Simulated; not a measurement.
# SnS2 (I-42d): the dielectric response by several routes, part 2 of 2

Aim: the electronic dielectric constant of SnS2 (I-42d) by perturbation theory, a sum over states and the RPA step of G0W0.

Linear response on LDA, plane waves, PAW. Known limits of the many-body steps: not at the basis limit; no spin-orbit coupling.

So far. Step 2 (Response to a homogeneous field): One over ε∞ averages 0.17, somewhat under the quarter of exact exchange in PBE0. Step 3 (Independent-particle spectrum): The sum gives ε∞ = 7.07 and 6.65 without local fields.

## 3. Independent-particle spectrum (continued)

Level of this step: independent-particle optics on LDA, plane waves, PAW; PAW set soft_1.

Independent particles, no local fields, Gaussian width 0.2 eV. Table of loss function by photon energy; read off at these points:

```tsv
photon energy (eV)	xx=yy	zz
1.00	0	0
1.50	1.1e-5	5.9e-4
2.00	0.00568	0.0153
2.50	0.0292	0.0378
3.00	0.0627	0.0761
3.50	0.0555	0.0873
4.00	0.0451	0.0366
4.50	0.0694	0.0752
5.00	0.0805	0.0995
5.50	0.121	0.214
6.00	0.116	0.206
6.50	0.124	0.159
7.00	0.161	0.207
7.50	0.200	0.229
8.00	0.229	0.210
8.50	0.212	0.231
9.00	0.244	0.261
9.50	0.262	0.276
10.00	0.309	0.364
10.50	0.419	0.460
11.00	0.411	0.259
11.50	0.478	0.262
12.00	0.593	0.343
12.50	0.629	0.428
13.00	0.892	0.635
13.50	1.04	0.813
14.00	1.12	0.997
14.50	1.19	1.28
15.00	1.44	1.48
15.50	1.94	1.75
16.00	2.49	2.10
16.50	3.19	2.73
16.80	3.49	3.06
17.00	3.44	3.28
17.50	3.22	3.43
17.60	3.20	3.47
18.00	2.66	2.86
18.50	2.02	1.98
19.00	1.53	1.50
19.50	1.14	1.34
20.00	0.758	1.06
20.50	0.537	0.763
21.00	0.385	0.507
21.50	0.271	0.329
22.00	0.237	0.216
22.50	0.177	0.149
23.00	0.142	0.128
23.50	0.372	0.275
24.00	0.176	0.133
24.50	0.147	0.116
25.00	0.229	0.249
```

## 4. RPA screening from the G0W0 run

Now the one-shot GW correction: screening in the RPA, then the self-energy of the levels asked for. This step takes PAW set soft_1 files.

This step: G0W0 on LDA, plane waves, PAW; PAW set soft_1.

The input, input.yaml:

```yaml
crystal:
  lattice:
    - [-2.9632485248, 2.9632485248, 4.9111193577]
    - [2.9632485248, -2.9632485248, 4.9111193577]
    - [2.9632485248, 2.9632485248, -4.9111193577]
  atoms:
    - { symbol: Sn, position: [0.75, 0.25, 0.5] }
    - { symbol: Sn, position: [0.0, 0.0, 0.0] }
    - { symbol: S, position: [0.875, 0.880262, 0.505262] }
    - { symbol: S, position: [0.119738, 0.625, 0.994738] }
    - { symbol: S, position: [0.375, 0.369738, 0.494738] }
    - { symbol: S, position: [0.630262, 0.125, 0.005262] }
kpoints:
  mp_grid: { grid: [4, 4, 4] }
hamiltonian:
  xc: lda
  pseudopotentials: { kind: paw, paw: { folder: soft_1 }, xc_functional: pbe }
scf:
  occupations: { method: fixed }
gw:
  n_empty_bands: 1025
  ecut_chi: 190.0
  qp_bands: [v2, c2]
  qp_kpoints: band_edges
  screening: { model: contour_deformation }
```

On the command line:

```
dft run input.yaml --threads 2 --pin off --max-ram 73728MiB --backend cuda --events-out ev --progress --plain --runs-dir out --devices 1 --max-vram 13GiB
```

Numbers of over 12 decimals in the logs are rounded to 6 here.

Output:

```text
GPUs: using 1 of 1 available (devices: 1).
[...]
GPU FFT provider: cuFFT
GPU libraries: cuBLAS 13.8.2, cuFFT 12.4.0, cuSOLVER 12.3.4
Crystal: 6 atoms, lattice volume = 172.495 Å³
Basis set: ecut = 420 eV, 3365 PW (Γ)
Bands: 32, of which v1, the nominal top of the filled ones, is band 26 counted from 1 (25 counted from 0)
Symmetry: 8 space group operations
[...]
k-points: 13 of 64 (time reversal used)
[...]
1    28      6.4665   -10.2317    -4.1504   -14.9651  0.7556     7.0562     7.0493  root
[...]
12    25      3.1747   -17.8362     2.4190   -14.5807  0.7163     2.3174     2.3382  root
    12    26      3.1747   -17.8362     2.4190   -14.5807  0.7163     2.3174     2.3382  root
    12    27      6.0712   -10.4315    -4.0622   -15.0910  0.7619     6.6749     6.6685  root
    12    28      6.0712   -10.4315    -4.0622   -15.0910  0.7619     6.6749     6.6685  root
[key lines of the parts left out:]
SCF converged after 8 iterations
Free energy (F): -15238.806307 eV
Fermi energy:    3.550109 eV
```

The job ended after 3.4 min (1 × NVIDIA H100 80GB HBM3 (shared by 6 runs) with 2 threads of AMD EPYC 7R13 (Zen 3), shared host; peak memory 4.2 GiB; 4.8 min of CPU time).

This step gave:

| Item | Value |
| --- | --- |
| bands summed | 1051 |
| RPA ε∞ on this mesh (eigenvalues) | 5.362, 5.362, 5.838 |
| plane waves in the screening matrix | 1023 |
| G0W0 gap on the mesh | 2.954 eV |
| k of the valence top | 0, 0, 0 |
| k of the conduction bottom | 0, 0, 0 |
| starting gap on the mesh | 1.713 eV |
| least direct G0W0 gap on the computed points | 2.954 eV |

The gap on the mesh goes from 1.71 eV to 2.95 eV, a correction of +1.24 eV. Between the two edge states, bare exchange in place of the xc potential would open the gap by 6.78 eV, and correlation takes back 5.54 eV.

Mean over the mesh in bins of 0.25 1/Å. The static inverse dielectric function, diagonal by length of q+G:

length of q+G (Å⁻¹), static inverse dielectric function, diagonal and a bar from the least value:
```
     0.33      0.213 
     0.57      0.266 ##
     1.02      0.400 #######
     1.27      0.476 ##########
     1.51      0.547 #############
     1.75      0.614 ###############
     2.25      0.727 ####################
     2.50      0.768 #####################
     2.75      0.803 #######################
     3.25      0.858 #########################
     3.51      0.881 ##########################
     3.75      0.900 ##########################
     4.00      0.917 ###########################
     4.50      0.943 ############################
     4.75      0.953 #############################
     5.00      0.961 #############################
     5.50      0.973 #############################
     5.75      0.978 #############################
     6.00      0.982 ##############################
     6.25      0.985 ##############################
     6.75      0.990 ##############################
     6.97      0.992 ##############################
```

## 5. The values together

Times are wall times on 1 × NVIDIA H100 80GB HBM3 (shared by 6 runs) with 2 threads of AMD EPYC 7R13 (Zen 3), shared host, good to a factor of about two.

```tsv
method	mesh	ε∞, low	middle	high	mean	time
perturbation theory (local fields and xc kernel)	6×6×6 (response on 216 points)	5.61	5.61	6.04	5.75	77 s
sum over states (no local fields)	6×6×6	6.65	7.07	7.07	6.93	26 s
RPA with local fields, on the GW mesh	4×4×4	5.36	5.36	5.84	5.52	3.4 min
```

## 6. Results

- perturbation theory (local fields and xc kernel): 5.61, 5.61, 6.04
- sum over states (no local fields): 6.65, 7.07, 7.07
- RPA with local fields, on the GW mesh: 5.36, 5.36, 5.84

What this shows: Mean Born effective charge: Sn1 3.14, S3 -1.57 e. The most distinct maxima of the ε₂ (xx=yy) lie at 2.7 and 5.0 eV, the highest at 5 eV. The loss function (xx=yy) has its highest peak at 16.8 eV. The sum without local fields gives 6.93 in the mean against 5.75 by perturbation theory; local fields lower ε∞ and the xc kernel gives part of it back, though the sum also carries the error of its own mesh. The RPA values on the 4×4×4 mesh average 0.96 times those of perturbation theory (means 5.52 and 5.75). Without the xc kernel RPA should lie a little lower, as the mean does. LDA usually puts the gap too low, which tends to raise ε∞. Ions are clamped, so the lattice part of the static constant is not in these numbers.

[Paths, hosts, dates, memory and timing lines, banners, echoed tables and standing remarks are left out of the program output.]

[Logs are printed without paths, hosts, clocks, repeated set-up lines and the standing remarks that a program may print on its own settings, such as how far it seeks lower states.]

[Runs of the session that timed out or met a known fault of the program may be left out.]

[Cells called generated may have been cut or substituted from an entry of the Crystallography Open Database or the Materials Project.]

[Hosts, paths, dates, database ids (printed as entryN), source tags and the programs' standing remarks are cut or masked in the printed files.]
